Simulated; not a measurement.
# Bands, cutoff and cost in G0W0 for GaSe (layers cut from the bulk crystal), part 2 of 2

Wanted: a G0W0 gap for GaSe (layers cut from the bulk crystal) that is converged in bands and cutoff, or an estimate of the limit.

G0W0 on PBE, plane waves, PAW. Known limits of the many-body steps: not at the basis limit; coarse mesh for a sheet; no spin-orbit coupling.

So far. Step 5 (1206 empty bands, screening to 120 eV): Against the run with 6×6×1 mesh, 656 empty bands, screening to 80 eV, the gap moves by −0.019 eV.

## Step 6: Changing the k mesh: 3×3×1 mesh, 305 empty bands, screening to 48 eV

A second mesh at equal bands and cutoff isolates the sampling error. Bands and cutoff differ from the step before, so it is read against an earlier run that matches them.

The input, input.yaml:

```yaml
crystal:
  lattice:
    - [3.7727289166, 0.0, 0.0]
    - [-1.8863644583, 3.2672790834, 0.0]
    - [0.0, 0.0, 32.8]
  atoms:
    - { symbol: Se, position: [0.0, 0.0, 0.426744837] }
    - { symbol: Ga, position: [0.3333333333, 0.6666666667, 0.4627196922] }
    - { symbol: Ga, position: [0.3333333333, 0.6666666667, 0.5372802721] }
    - { symbol: Se, position: [0.0, 0.0, 0.573255163] }
  periodic: [true, true, false]
kpoints:
  mp_grid: { grid: [3, 3, 1] }
hamiltonian:
  xc: pbe
scf:
  occupations: { method: fixed }
gw:
  n_empty_bands: 305
  ecut_chi: 48.0
  qp_bands: [v2, c2]
  qp_kpoints: band_edges
  screening: { model: contour_deformation }
```

On the command line:

```sh
$ dft run input.yaml --threads 3 --pin off --max-ram 92160MiB --backend cuda --events-out ev --progress --plain --runs-dir out --devices 1 --max-vram 13GiB
```

Numbers of over 12 decimals in the logs are rounded to 6 here.

Output:

```text
GPUs: using 1 of 1 available (devices: 1).
[...]
GPU FFT provider: cuFFT
GPU libraries: cuBLAS 13.8.2, cuFFT 12.4.0, cuSOLVER 12.3.4
Crystal: 4 atoms, lattice volume = 404.311 Å³
Basis set: ecut = 420 eV, 7921 PW (Γ)
Bands: 35, of which v1, the nominal top of the filled ones, is band 29 counted from 1 (28 counted from 0)
Symmetry: 12 space group operations
[...]
k-points: 3 of 9 (time reversal used)
[...]
1    30     -3.2508    -7.3412    -3.5408   -11.2249  0.7618    -2.9052    -2.9079  root
     1    31     -2.9990    -9.7310    -3.4984   -13.8965  0.7539    -2.3207    -2.3320  root
     2    28     -7.2819   -15.4794     1.9961   -13.1230  0.7362    -7.6458    -7.6422  root
     2    29     -7.1091   -17.0900     2.5087   -14.2193  0.7184    -7.4754    -7.4711  root
     2    30     -3.1446    -6.9804    -3.3840   -10.5686  0.7629    -2.9394    -2.9403  root
     2    31     -2.3838   -10.2158    -3.4418   -14.3769  0.7545    -1.6511    -1.6646  root
[key lines of the parts left out:]
SCF converged after 7 iterations
Free energy (F): -18506.093289 eV
Fermi energy:    -5.844801 eV
```

Elapsed: 7.8 s, on 1 × NVIDIA H100 80GB HBM3 (shared by 6 runs) with 3 threads of AMD EPYC 7R13 (Zen 3), shared host; peak memory 1.4 GiB.

Numbers from this step:

```yaml
bands_summed: 334
plane_waves_in_the_screening_matrix: 301
g0w0_gap_on_the_mesh: 2.975 eV
k_of_the_valence_top: 0, 0, 0
k_of_the_conduction_bottom: 0, 0, 0
starting_gap_on_the_mesh: 2.129 eV
least_direct_g0w0_gap_on_the_computed_points: 2.975 eV
```

Against the run with 6×6×1 mesh, 305 empty bands, screening to 48 eV, the gap moves by −0.48 eV, while the start moved by +0.08 eV. A band edge is found at another k point on this mesh.

## Step 7: Changing the k mesh: 9×9×1 mesh, 305 empty bands, screening to 48 eV

input.yaml, as its differences from that of step 6:

```diff
@@ -12,3 +12,3 @@
 kpoints:
-  mp_grid: { grid: [3, 3, 1] }
+  mp_grid: { grid: [9, 9, 1] }
 hamiltonian:
```

Output:

```text
GPUs: using 1 of 1 available (devices: 1).
[...]
GPU FFT provider: cuFFT
GPU libraries: cuBLAS 13.8.2, cuFFT 12.4.0, cuSOLVER 12.3.4
Crystal: 4 atoms, lattice volume = 404.311 Å³
Basis set: ecut = 420 eV, 7921 PW (Γ)
Bands: 35, of which v1, the nominal top of the filled ones, is band 29 counted from 1 (28 counted from 0)
Symmetry: 12 space group operations
[...]
k-points: 12 of 81 (time reversal used)
[...]
1    31     -2.2276    -8.8107    -3.4840   -13.1623  0.7771    -1.3443    -1.3601  root
[...]
11    28     -7.3582   -15.5608     1.7867   -13.1391  0.7520    -8.0026    -7.9932  root
    11    29     -7.2036   -17.2020     2.3449   -14.2458  0.7335    -7.8257    -7.8148  root
    11    30     -3.2220    -7.0562    -3.0923   -10.5909  0.7825    -2.7762    -2.7796  root
    11    31     -2.4619   -10.0528    -3.3286   -14.4097  0.7690    -1.4103    -1.4336  root
[key lines of the parts left out:]
SCF converged after 7 iterations
Free energy (F): -18506.559194 eV
Fermi energy:    -5.832755 eV
```

Elapsed: 82 s, on 1 × NVIDIA H100 80GB HBM3 (shared by 6 runs) with 3 threads; peak memory 1.9 GiB.

Numbers from this step:

```
bands summed                                 : 334
plane waves in the screening matrix          : 301
G0W0 gap on the mesh                         : 3.526 eV
k of the valence top                         : 0.1111, 0.1111, 0
k of the conduction bottom                   : 0, 0.4444, 0
starting gap on the mesh                     : 2.040 eV
least direct G0W0 gap on the computed points : 3.652 eV
```

Against the run with 3×3×1 mesh, 305 empty bands, screening to 48 eV, the gap moves by +0.55 eV, while the start moved by −0.09 eV. A band edge is found at another k point on this mesh.

## Step 8: The runs together

Times are wall times on 1 × NVIDIA H100 80GB HBM3 (shared by 6 runs) with 3 threads of AMD EPYC 7R13 (Zen 3), shared host, good to a factor of about two.

```
 mesh        files            frequency  bands summed  cutoff (eV)  start (eV)  G0W0 (eV)     time  host memory (GiB)
6×6×1  default PAW  contour deformation           136           24       2.048      3.383     20 s                1.3
6×6×1  default PAW  contour deformation           334           48       2.048      3.457     33 s                1.6
6×6×1  default PAW  contour deformation           685           80       2.048      3.490     35 s                2.4
6×6×1  default PAW  contour deformation          1235          120       2.048      3.472  1.9 min                4.2
3×3×1  default PAW  contour deformation           334           48       2.129      2.975    7.8 s                1.4
9×9×1  default PAW  contour deformation           334           48       2.040      3.526     82 s                1.9
```

How the two edges are built up, in eV (the quasiparticle level is the starting level plus Σx plus Σc less Vxc):

```
       run               edge  start      Σx     Σc     Vxc     Z     QP
 136 bands        valence top  -5.84  -16.01   1.84  -13.92  0.77  -6.08
 136 bands  conduction bottom  -3.43   -8.03  -2.88  -11.64  0.78  -2.70
 334 bands        valence top  -5.84  -16.01   1.55  -13.92  0.76  -6.38
 334 bands  conduction bottom  -3.43   -8.03  -3.11  -11.64  0.78  -2.92
 685 bands        valence top  -5.84  -16.01   1.31  -13.92  0.76  -6.61
 685 bands  conduction bottom  -3.79  -10.12  -3.18  -13.97  0.78  -3.12
1235 bands        valence top  -5.84  -16.01   1.17  -13.92  0.76  -6.76
1235 bands  conduction bottom  -3.79  -10.12  -3.34  -13.97  0.78  -3.29
```

 Where G0W0 reorders the edges (136 bands and 334 bands), the two states listed lie further apart at the start than the starting gap.

## Step 9: Outcome

- 136 bands, 24 eV: 3.383 eV
- 334 bands, 48 eV: 3.457 eV
- 685 bands, 80 eV: 3.490 eV
- 1235 bands, 120 eV: 3.472 eV
- mesh and start: 6×6×1, PBE

In words: From 136 to 1235 bands the gap moves by +0.09 eV while the time grows 5.9-fold. The gap turns back along the series, so no limit is drawn from it. On the 3×3×1 mesh in place of 6×6×1 the gap differs by −0.48 eV, of which +0.08 eV is already in the start. On the 9×9×1 mesh in place of 6×6×1 the gap differs by +0.07 eV, of which −0.01 eV is already in the start. The mesh in the plane is coarse for a sheet; gap and any exciton binding can still move on denser ones. The many-body steps are scalar-relativistic: spin-orbit coupling is not in them.

[Paths, hosts, dates, memory and timing lines, banners, echoed tables and standing remarks are left out of the program output.]

[Logs are printed without paths, hosts, clocks, repeated set-up lines and the standing remarks that a program may print on its own settings, such as how far it seeks lower states.]

[Runs of the session that timed out or met a known fault of the program may be left out.]

[Cells called generated may have been cut or substituted from an entry of the Crystallography Open Database or the Materials Project.]

[Hosts, paths, dates, database ids (printed as entryN), source tags and the programs' standing remarks are cut or masked in the printed files.]
